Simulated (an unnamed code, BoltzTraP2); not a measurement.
**Band extrema and thermoelectric coefficients of KI**

Wanted: the gap, valleys, effective masses and constant-relaxation-time transport of KI.

Method: DFT LDA, scalar-relativistic, plane waves, PAW, in the unnamed code.

### 1. Starting point

Symmetry: Pm-3m, No. 221, cubic system. The conventional cell has a = 4.291 Å, b = 4.291 Å, c = 4.291 Å, α = 90.00°, β = 90.00°, γ = 90.00°. Nearest to K lie 8 I at 3.72 Å. I has 8 K at 3.72 Å nearest. Farther neighbours and most contacts between anions are not listed.

### 2. A first look on a coarse mesh

A cheap first run: it tells metal from semiconductor and sets the mesh and the occupations of what follows.

input.yaml reads:

```yaml
crystal:
  lattice:
    - [4.291197, 0.0, 0.0]
    - [0.0, 4.291197, 0.0]
    - [0.0, 0.0, 4.291197]
  atoms:
    - { symbol: K, position: [0.0, 0.0, 0.0] }
    - { symbol: I, position: [0.5, 0.5, 0.5] }
kpoints:
  mp_grid: { grid: [4, 4, 4] }
hamiltonian:
  xc: lda
scf:
  occupations: { method: gaussian, width: 0.1 }
output:
  forces: true
  stress: true
  eigenvalues: true
```

Launch:

```bash
dft run input.yaml --threads 2 --pin off --max-ram 5120MiB --backend cpu --events-out ev --progress --plain --runs-dir out
```

Numbers of over 12 decimals in the logs are rounded to 6 here.

Log:

```text
Engine: dft, aarch64-unknown-linux-gnu
Pseudopotentials: kind: paw
Pseudopotential: K, paw, valence charge 9, recommended cutoff 420 eV (normal), K.paw
Pseudopotential: I, paw, valence charge 17, recommended cutoff 420 eV (normal), I.paw
Functional definition: SPW92
  exchange = slater_x
  correlation = pw_c
Crystal: 2 atoms, lattice volume = 79.020 Å³
Basis set: ecut = 420 eV, 1551 PW (Γ)
Bands: 17, of which v1, the nominal top of the filled ones, is band 13 counted from 1 (12 counted from 0)
Symmetry: 48 space group operations
Space group: Pm-3m (ITA 221), of the structure as read, at distance tolerance 4.3e-5 Å
k-points: 10 of 64
Non-local potential: K, projectors of the file, l = 0: 3, l = 1: 2, l = 2: 2
Non-local potential: I, projectors of the file, l = 0: 2, l = 1: 2, l = 2: 2, l = 3: 2
PAW form: soft (Blöchl's): semilocal exchange-correlation on the pseudo side does not see the compensation charge
PAW frozen core: K, regenerated for the run's functional, and the local potential with it (the file was generated under x = pbe(κ = 0.804, μ = 0.219515), c = pbe(β = 0.066725))
PAW frozen core: I, regenerated for the run's functional, and the local potential with it (the file was generated under x = pbe(κ = 0.804, μ = 0.219515), c = pbe(β = 0.066725))
PAW one-centre angular grid: K, 110 points (default); XC on 64 Gauss nodes
PAW one-centre angular grid: I, 590 points (default); XC on 64 Gauss nodes
Initial density: superposition of atomic densities (neutral atoms: chi_scale 0, normalization atom), corrected by the library's trained network
Initial wavefunctions: pseudopotential atomic-orbital guess
Functional: x = slater, c = lda
SCF iter   1: F=—  HF=-8854.969986 eV  |F-HF|=—  |Δ(HF+E_count)|=         —  Δρ=4.52e-3  dr2=7.70e-3  ethr=1.77e-3  ⟨swp⟩=7.3  Hψ=973  notcnv=0
preconditioner: auto → Resta (q_TF=auto, 2.267 Å⁻¹)  ε∞=2.4  [insulator: Δε(μ)=2.958 eV  Ē_g=13.447 eV  σ=0.100 eV  W_gap=1.00  n_scr=18 (ndim 8)  ℏωp=15.6 eV  f_vac=0.059  D(μ)=0.00/eV (n_scr^D=0)  ε∞_Penn≈2.4]
SCF iter   2: F=—  HF=-8854.967174 eV  |F-HF|=—  |Δ(HF+E_count)|=   2.81e-3  Δρ=2.48e-3  dr2=2.70e-3  ethr=2.96e-5  ⟨swp⟩=2.1  Hψ=308  notcnv=0
SCF iter   3: F=—  HF=-8854.966973 eV  |F-HF|=—  |Δ(HF+E_count)|=   2.01e-4  Δρ=5.44e-4  dr2=3.21e-4  ethr=1.04e-5  ⟨swp⟩=2.1  Hψ=300  notcnv=0
SCF iter   4: F=—  HF=-8854.966786 eV  |F-HF|=—  |Δ(HF+E_count)|=   1.87e-4  Δρ=2.04e-4  dr2=3.55e-5  ethr=1.23e-6  ⟨swp⟩=2.0  Hψ=300  notcnv=0
SCF iter   5: F=—  HF=-8854.966773 eV  |F-HF|=—  |Δ(HF+E_count)|=   1.27e-5  Δρ=6.23e-5  dr2=5.71e-6  ethr=1.37e-7  ⟨swp⟩=2.0  Hψ=300  notcnv=0
SCF iter   6: F=-8854.966770 eV  HF=-8854.966770 eV  |F-HF|=4.43e-9  |Δ(HF+E_count)|=   3.12e-6  Δρ=5.24e-6  dr2=2.94e-8  ethr=3.85e-10  ⟨swp⟩=5.6  Hψ=968  notcnv=0
SCF 1 converged in 6 iterations: F = -8854.966770 eV  dr2 = 2.94e-8
  greatest PAW one-centre occupation: 1.000 electrons in one spin orbital (limit 2), on the I atom at site 1 (counted from 0), in its partial waves of l = 2
SCF converged after 6 iterations
Free energy (F): -8854.966770 eV
Harris-Foulkes:  -8854.966770 eV  (|F-HF|=4.43e-9)
Internal energy: -8854.966770 eV  (E = F + TS)
E sigma→0 (E₀):  -8854.966770 eV
Fermi energy:    5.103065 eV
--- Per-component energies (eV) ---
  E_band       = -501.634722
  E_kinetic    = 443.081826
  E_local      = -2653.855099  (includes V_loc(G=0)·N_el)
  E_nonlocal   = -69.966851
  E_hartree    = 1261.221068
  E_xc         = -260.233853
  E_vxc        = -292.156987  (∫ρ·V_xc dr)
  E_paw        = -5403.162881  (= ΣΔE_a)
  E_vpaw       = -451.181583  (= ΣTr[D̂ρ^β])
  E_aug_tail   = 0.000057  (compensation charges beyond the density's cutoff)
  E_ewald      = -2173.089753
  E_core_change = 1.038715  (= ΣΔE_core)
  E_smearing   = -0.000000  (= −TS)
  E_closure    = -0.000000  (closes the sum)
  Σ components = -8854.966770   (vs F -8854.966770, Δ=0.00e0)
--- Forces (eV/Å), atoms counted from 1 ---
  atom   1  K      0.00000000     0.00000000     0.00000000
  atom   2  I      0.00000000     0.00000000     0.00000000
  max |Σ_I F_I| component: 8.55e-30 eV/Å
--- Stress (GPa, compression-positive) ---
       -1.642976       0.000000       0.000000
        0.000000      -1.642976       0.000000
        0.000000       0.000000      -1.642976
  P = ⅓ Tr σ = -1.6430 GPa (-16.430 kbar)
--- Band table (eV; the first three rows and the last of 10) ---
  k-point 0: bands = [... 9 lower, -7.6568, 3.2417, 3.2417, 3.2417, 6.5912, 8.1678, 8.1678, 11.8427]
  k-point 1: bands = [... 9 lower, -7.4952, 2.0556, 3.2777, 3.2777, 7.6740, 8.6071, 9.4963, 11.7084]
  k-point 2: bands = [... 9 lower, -7.3378, 1.2529, 3.3136, 3.3136, 8.8161, 9.5325, 10.3755, 10.5706]
  k-point 9: bands = [... 9 lower, -7.1411, 1.9179, 1.9179, 1.9179, 9.0250, 9.0250, 9.0250, 12.2415]
```

Run time: 0.63 s. Hardware: 2 threads of Arm Neoverse V2, shared host; peak memory 0.28 GiB.

A gap read on the k-mesh alone can miss the band edges.

Numbers from this step:

```yaml
free_energy: -8854.9668 eV
pressure: -1.643 GPa
energy_per_atom: -4427.4834 eV
volume_per_atom: 39.51 Å³
vbm_k: 0, -0.5, -0.5
cbm_k: 0, 0, 0
gap_on_the_ground_state_mesh: 2.980 eV
direct_gap_on_the_ground_state_mesh: 3.349 eV
```

The cell starts stretched (-1.6 GPa), and the mesh shows a gap of 2.98 eV.

### 3. Relaxation

Gaps and masses hang on the geometry, which is therefore relaxed at this level first.

input.yaml, the sections that differ from step 2:

```yaml
kpoints:
  mp_grid: { grid: [6, 6, 6] }
scf:
  occupations: { method: gaussian, width: 0.02 }
relax:
  adjacent_minimum: "off"
  f_tol: 0.005
  max_steps: 80
  cell: { stress_tol: 0.05 }
# crystal, hamiltonian, output: as in step 2
```

Log:

```text
[...]
Crystal: 2 atoms, lattice volume = 79.020 Å³
Basis set: ecut = 420 eV, 1551 PW (Γ)
Bands: 17, of which v1, the nominal top of the filled ones, is band 13 counted from 1 (12 counted from 0)
Symmetry: 48 space group operations
[...]
k-points: 20 of 216
[...]
SCF iter   1: F=—  HF=-8854.979643 eV  |F-HF|=—  |Δ(HF+E_count)|=         —  Δρ=4.60e-3  dr2=8.86e-3  ethr=1.77e-3  ⟨swp⟩=7.9  Hψ=2044  notcnv=0
[...]
SCF iter   6: F=-8854.976651 eV  HF=-8854.976651 eV  |F-HF|=9.81e-9  |Δ(HF+E_count)|=   9.41e-8  Δρ=3.33e-6  dr2=1.57e-8  ethr=3.85e-10  ⟨swp⟩=6.8  Hψ=1627  notcnv=0
SCF 1 converged in 6 iterations: F = -8854.976651 eV  dr2 = 1.57e-8
[...]
relax step   1: F+E_penalty+E_count = -8854.97665149 eV  Δ(F+E_penalty+E_count) = +0.000e0 eV  max|allowed force component| = 2.597e-29 eV/Å  Δτ_max = 0.0000 Å  P = -1.711 GPa  Ω = 79.020 Å³  (6 SCF iters, dr2 threshold 1.00e-7 eV, accepted)
Crystal: 2 atoms, lattice volume = 75.484 Å³
Basis set: ecut = 420 eV, 1419 PW (Γ)
[...]
iter 1 solved again at ethr=1.33e-5 eV; its pass at ethr=3.10e-3 eV (dr2=3.47e-3 eV) is discarded
[...]
SCF iter   5: F=-8855.009402 eV  HF=-8855.009402 eV  |F-HF|=1.89e-8  |Δ(HF+E_count)|=   1.07e-6  Δρ=1.26e-5  dr2=1.00e-7  ethr=7.69e-10  ⟨swp⟩=5.2  Hψ=1812  notcnv=0
SCF 2 converged in 5 iterations: F = -8855.009402 eV  dr2 = 1.00e-7
relax step   2: F+E_penalty+E_count = -8855.00940203 eV  Δ(F+E_penalty+E_count) = -3.275e-2 eV  max|allowed force component| = 2.580e-30 eV/Å  Δτ_max = 0.0000 Å  P = -1.195 GPa  Ω = 75.484 Å³  energy of the carried Pulay correction = +3.894e-4 eV  (5 SCF iters, dr2 threshold 2.00e-7 eV, accepted)
Crystal: 2 atoms, lattice volume = 68.412 Å³
Basis set: ecut = 420 eV, 1357 PW (Γ)
[...]
SCF iter   5: F=-8855.030070 eV  HF=-8855.030070 eV  |F-HF|=5.69e-8  |Δ(HF+E_count)|=   1.38e-6  Δρ=1.46e-5  dr2=1.20e-7  ethr=7.69e-10  ⟨swp⟩=5.6  Hψ=1865  notcnv=0
SCF 3 converged in 5 iterations: F = -8855.030070 eV  dr2 = 1.20e-7
relax step   3: F+E_penalty+E_count = -8855.03006957 eV  Δ(F+E_penalty+E_count) = -2.067e-2 eV  max|allowed force component| = 1.203e-29 eV/Å  Δτ_max = 0.0000 Å  P = +0.463 GPa  Ω = 68.412 Å³  energy of the carried Pulay correction = +1.224e-3 eV  (5 SCF iters, dr2 threshold 2.00e-7 eV, accepted)
[...]
relax step   4: F+E_penalty+E_count = -8855.03211155 eV  Δ(F+E_penalty+E_count) = -2.042e-3 eV  max|allowed force component| = 3.221e-30 eV/Å  Δτ_max = 0.0000 Å  P = -0.000 GPa  Ω = 69.996 Å³  energy of the carried Pulay correction = +1.031e-3 eV  (5 SCF iters, dr2 threshold 2.00e-7 eV, accepted)
[...]
SCF iter   6: F=-8855.031146 eV  HF=-8855.031146 eV  |F-HF|=3.64e-12  |Δ(HF+E_count)|=  1.27e-11  Δρ=3.95e-8  dr2=1.30e-12  ethr=1.00e-12  ⟨swp⟩=6.6  Hψ=1515  notcnv=0
SCF 5 converged in 6 iterations: F = -8855.031146 eV  dr2 = 1.30e-12
relax step   5: F+E_penalty+E_count = -8855.03114584 eV  Δ(F+E_penalty+E_count) = +9.657e-4 eV  max|allowed force component| = 2.580e-30 eV/Å  Δτ_max = 0.0000 Å  P = -0.005 GPa  Ω = 69.996 Å³  stress off target by 4.57e-3 GPa  SCF on the basis re-selected at this cell (its energy is not comparable with the rows above)  (6 SCF iters)
basis re-selected at this cell: Δ(F+E_penalty+E_count) = +9.657e-4 eV, ΔP = -0.005 GPa vs the last step (what re-selecting the basis moved, of the pressure what is left beyond the Pulay correction that the steps carried, after the strain that the cell walked since its last selection, with what the two solves' SCF thresholds leave and, on support functions, any second-order correction that the steps lacked; it is no m [...]
SCF converged after 6 iterations
Free energy (F): -8855.031146 eV
[...]
Internal energy: -8855.031146 eV  (E = F + TS)
E sigma→0 (E₀):  -8855.031146 eV
Fermi energy:    6.508532 eV
[...]
--- Stress (GPa, compression-positive) ---
       -0.004569      -0.000000       0.000000
       -0.000000      -0.004569      -0.000000
        0.000000      -0.000000      -0.004569
  P = ⅓ Tr σ = -0.0046 GPa (-0.046 kbar)
--- Band table (eV; the first three rows and the last of 20) ---
  k-point 0: bands = [... 9 lower, -6.7736, 4.4074, 4.4074, 4.4074, 8.1693, 9.1294, 9.1294, 13.2060]
  k-point 1: bands = [... 9 lower, -6.6263, 3.5872, 4.4208, 4.4208, 8.7791, 9.3440, 10.0038, 13.1128]
  k-point 2: bands = [... 9 lower, -6.3663, 2.4659, 4.4467, 4.4467, 9.7451, 9.9640, 11.6615, 12.7590]
  k-point 19: bands = [... 9 lower, -6.0543, 2.7567, 2.7567, 2.7567, 10.3393, 10.3393, 10.3393, 13.9298]
--- Relaxed structure (4 steps of the walk, 4 accepted, 1 SCFs on fresh bases) ---
  F+E_penalty+E_count = -8855.03114584 eV   max|allowed force component| = 2.580e-30 eV/Å   (the final SCF, on the basis selected at the relaxed cell)
  cell:  # Å, volume = 69.9963 Å³
    - [4.121213, 0, 0]
    - [0, 4.121213, 0]
    - [0, 0, 4.121213]
  atoms:
    - { symbol: K, position: [0, 0, 0] }
    - { symbol: I, position: [0.5, 0.5, 0.5] }
```

The job ended after 4.9 s (2 threads; peak memory 0.32 GiB; 9.2 s of CPU time).

Step by step:

```csv
step,energy less that of the first step (eV),largest force component (eV/Å),pressure (GPa),volume (Å³)
1,0.0000,0.0000,-1.71,79.02
2,-0.0328,0.0000,-1.19,75.48
3,-0.0534,0.0000,0.46,68.41
4,-0.0555,0.0000,0.00,70.00
5*,-0.0545,0.0000,0.00,70.00
```

Relaxation steps marked * repeat the geometry before them on a plane-wave basis chosen anew for their cell, so energy and pressure can jump there.

Forces are held to the 48 operations that the run works with; a distortion that breaks them can't arise in this run.

```csv
"conventional cell, symmetrised",before,after,change
a (Å),4.291,4.121,-4.0 %
b (Å),4.291,4.121,-4.0 %
c (Å),4.291,4.121,-4.0 %
volume (Å³/atom),39.51,35.00,-11.4 %
```

The relaxed structure:

```cif
data_structure
_symmetry_space_group_name_H-M 'P 1'
_symmetry_Int_Tables_number 1
_cell_length_a 4.1212
_cell_length_b 4.1212
_cell_length_c 4.1212
_cell_angle_alpha 90.000
_cell_angle_beta 90.000
_cell_angle_gamma 90.000
_cell_volume 70.00
loop_
_atom_site_label
_atom_site_type_symbol
_atom_site_fract_x
_atom_site_fract_y
_atom_site_fract_z
_atom_site_occupancy
K1 K 0.00000 0.00000 0.00000 1
I2 I 0.50000 0.50000 0.50000 1
```

This step gave:

```yaml
free_energy: -8855.0311 eV
pressure: -0.004569 GPa
energy_per_atom: -4427.5156 eV
volume_per_atom: 35.00 Å³
gap_on_the_ground_state_mesh: 3.322 eV
direct_gap_on_the_ground_state_mesh: 3.530 eV
```

The relaxation ends with a pressure of 0.00 GPa.

### 4. Relaxation

This relaxation starts from the cell in which the run before ended, with a plane-wave basis chosen for that cell.

Edit input.yaml of step 3 so:

```diff
@@ -2,5 +2,5 @@
   lattice:
-    - [4.291197, 0.0, 0.0]
-    - [0.0, 4.291197, 0.0]
-    - [0.0, 0.0, 4.291197]
+    - [4.1212133185, 0.0, 0.0]
+    - [0.0, 4.1212133185, 0.0]
+    - [0.0, 0.0, 4.1212133185]
   atoms:
```

Log:

```text
[...]
Crystal: 2 atoms, lattice volume = 69.996 Å³
Basis set: ecut = 420 eV, 1357 PW (Γ)
Bands: 17, of which v1, the nominal top of the filled ones, is band 13 counted from 1 (12 counted from 0)
Symmetry: 48 space group operations
[...]
k-points: 20 of 216
[...]
k-point 19: bands = [... 9 lower, -6.0543, 2.7567, 2.7567, 2.7567, 10.3393, 10.3393, 10.3393, 13.9298]
--- Relaxed structure (1 steps of the walk, 1 accepted, 1 SCFs on fresh bases) ---
[...]
cell:  # Å, volume = 69.9963 Å³
    - [4.1212133185, 0.0, 0.0]
    - [0.0, 4.1212133185, 0.0]
    - [0.0, 0.0, 4.1212133185]
  atoms:
    - { symbol: K, position: [0.0, 0.0, 0.0] }
    - { symbol: I, position: [0.5, 0.5, 0.5] }
[key lines of the parts left out:]
SCF converged after 4 iterations
Free energy (F): -8855.031146 eV
Fermi energy:    6.508532 eV
P = ⅓ Tr σ = -0.0046 GPa (-0.046 kbar)
```

The job ended after 2 s (2 threads; peak memory 0.31 GiB; 3.6 s of CPU time).

Little changed from the start: no atom moved by 0.005 Å and no cell edge by 0.1 %.

Numbers from this step:

```
pressure : -0.004567 GPa
```

### 5. Tight relaxation

The runs that follow take small differences, which need a base closer to rest than an ordinary relaxation gives.

input.yaml, the sections that differ from step 4:

```yaml
scf:
  occupations: { method: fixed }
relax:
  adjacent_minimum: "off"
  f_tol: 0.001
  max_steps: 60
  cell: { stress_tol: 0.01 }
# crystal, kpoints, hamiltonian, output: as in step 4
```

Log:

```text
[...]
Crystal: 2 atoms, lattice volume = 69.996 Å³
Basis set: ecut = 420 eV, 1357 PW (Γ)
Bands: 17, of which v1, the nominal top of the filled ones, is band 13 counted from 1 (12 counted from 0)
Symmetry: 48 space group operations
[...]
k-points: 20 of 216
[...]
k-point 19: bands = [... 9 lower, -6.0543, 2.7567, 2.7567, 2.7567, 10.3393, 10.3393, 10.3393, 13.9298]
--- Relaxed structure (1 steps of the walk, 1 accepted, 1 SCFs on fresh bases) ---
[...]
cell:  # Å, volume = 69.9963 Å³
    - [4.1212133185, 0.0, 0.0]
    - [0.0, 4.1212133185, 0.0]
    - [0.0, 0.0, 4.1212133185]
  atoms:
    - { symbol: K, position: [0.0, 0.0, 0.0] }
    - { symbol: I, position: [0.5, 0.5, 0.5] }
[key lines of the parts left out:]
SCF converged after 5 iterations
Free energy (F): -8855.031146 eV
Fermi energy:    4.847615 eV
P = ⅓ Tr σ = -0.0046 GPa (-0.046 kbar)
```

Wall time 2 s (2 threads); peak memory 0.31 GiB; 3.7 s of CPU time.

Little changed from the start: no atom moved by 0.005 Å and no cell edge by 0.1 %.

Numbers from this step:

```yaml
pressure: -0.004570 GPa
```

### 6. Band mesh and path

Transport needs the bands over the whole zone. They are solved at fixed density on 16×16×16 points, with empty bands.

input.yaml, the sections that differ from step 5:

```yaml
kpoints:
  mp_grid: { grid: [6, 6, 6] }
  band_path:
    path:
      - [[0.0, 0.0, 0.0], [0.0, 0.5, 0.0], [0.5, 0.5, 0.0], [0.0, 0.0, 0.0], [0.5, 0.5, 0.5], [0.0, 0.5, 0.0]]
      - [[0.5, 0.5, 0.5], [0.5, 0.5, 0.0]]
    npoints: 8
scf:
  occupations: { method: gaussian, width: 0.01 }
  n_extra_bands: 8
output:
  eigenvalues: true
  boltztrap: { nscf_kmesh: [16, 16, 16] }
checkpoint:
  read: start.run
  write: ck
  compress: false
  write_wavefunctions: false
  write_every: 100000
# crystal, hamiltonian: as in step 5
# relax: removed
```

Log:

```text
[...]
Crystal: 2 atoms, lattice volume = 69.996 Å³
Basis set: ecut = 420 eV, 1357 PW (Γ)
Bands: 21, of which v1, the nominal top of the filled ones, is band 13 counted from 1 (12 counted from 0)
Symmetry: 48 space group operations
[...]
k-points: 20 of 216
[...]
SCF iter   3: F=-8855.031146 eV  HF=-8855.031146 eV  |F-HF|=3.64e-12  |Δ(HF+E_count)|=  1.82e-12  Δρ=1.09e-7  dr2=3.07e-12  ethr=1.00e-12  ⟨swp⟩=1.0  Hψ=920  notcnv=0
SCF 1 converged in 3 iterations: F = -8855.031146 eV  dr2 = 3.07e-12
[...]
NSCF: frozen V_eff on 50 k-points
[...]
SCF converged after 3 iterations
Free energy (F): -8855.031146 eV
[...]
Internal energy: -8855.031146 eV  (E = F + TS)
E sigma→0 (E₀):  -8855.031146 eV
Fermi energy:    6.508482 eV
[...]
--- Band table (eV; the first three rows and the last of 20) ---
  k-point 0: bands = [... 9 lower, -6.7736, 4.4074, 4.4074, 4.4074, 8.1693, 9.1294, 9.1294, 13.2060, ... 4 higher]
  k-point 1: bands = [... 9 lower, -6.6263, 3.5872, 4.4208, 4.4208, 8.7791, 9.3440, 10.0038, 13.1128, ... 4 higher]
  k-point 2: bands = [... 9 lower, -6.3663, 2.4659, 4.4467, 4.4467, 9.7451, 9.9640, 11.6615, 12.7590, ... 4 higher]
  k-point 19: bands = [... 9 lower, -6.0543, 2.7567, 2.7567, 2.7567, 10.3393, 10.3393, 10.3393, 13.9298, ... 4 higher]
```

Run time: 5.5 s. Hardware: 2 threads; peak memory 0.35 GiB.

Electronic bands along the path, in eV, zero at the Fermi level of the run; v1 is the highest filled band, c1 the lowest empty one:

```csv
point,v3,v2,v1,c1,c2,c3,c4
Γ,-2.10,-2.10,-2.10,1.66,2.62,2.62,6.70
halfway,-3.53,-2.08,-2.08,2.73,3.10,4.37,6.57
X,-4.49,-2.05,-2.05,3.90,4.12,5.20,5.72
halfway,-4.14,-3.01,-1.87,3.04,4.04,5.52,5.62
M,-3.73,-3.73,-1.66,1.87,3.86,4.92,4.92
halfway,-3.47,-3.10,-1.97,3.38,3.55,4.92,5.64
Γ,-2.10,-2.10,-2.10,1.66,2.62,2.62,6.70
halfway,-3.24,-3.07,-3.07,4.25,4.27,4.27,5.29
R,-3.75,-3.75,-3.75,3.83,3.83,3.83,7.42
halfway,-3.95,-3.04,-2.86,3.35,3.83,4.76,5.86
X,-4.49,-2.05,-2.05,3.90,4.12,5.20,5.72
jump to R,-3.75,-3.75,-3.75,3.83,3.83,3.83,7.42
halfway,-3.74,-3.74,-2.88,2.66,4.28,4.28,5.87
M,-3.73,-3.73,-1.66,1.87,3.86,4.92,4.92
```

The electronic bands as a text plot (rows in eV, shown from -4.5 to 6.2 only):

```
    5.9 |     + +  ++      +  +       +++++         ++++ +   +
    5.5 |     ++ ++++     ++++          ++              +
    5.0 |    +  +    ++++++ ++                           +    + +
    4.6 |                                           ++++      ++
    4.2 |   +  ++++++         +       +++++++    +++  ++++ +++  +
    3.7 |  +  +++ ++ ++++++++++       ++  +  +++++++++   ++
    3.3 | + +++            +++ +     +     ++    ++++      +
    2.8 |++++       +         + ++++++                      ++
    2.4 |  +         +    +    +                              +
    1.9 |++           ++++      ++ ++                          ++
    1.5 |                         +
    1.1 |
    0.6 |
    0.2 |
   -0.3 |
   -0.7 |
   -1.2 |
   -1.6 |            ******                                     *
   -2.1 |************      **********                   **     *
   -2.5 | *       **           *** ***               ***      *
   -2.9 |  *        *       ***      *****          *        *
   -3.4 |   *        *    ****          *****    ***       **
   -3.8 |    *       *******                 ********     *******
   -4.3 |     *******                                *****
         Γ      X      M          Γ            R        X|R     M
```

The path shows an indirect gap of 3.32 eV (valence top at M, conduction bottom at Γ). The least direct gap is 3.53 eV.

(Part 1 of 2 ends here.)

[Launcher and loader lines and one remark on files are left out of these logs.]

[Logs are printed without paths, hosts, clocks, repeated set-up lines and the standing remarks that a program may print on its own settings, such as how far it seeks lower states.]

[Hosts, paths, dates, database ids (printed as entryN), source tags and the programs' standing remarks are cut or masked in the printed files.]
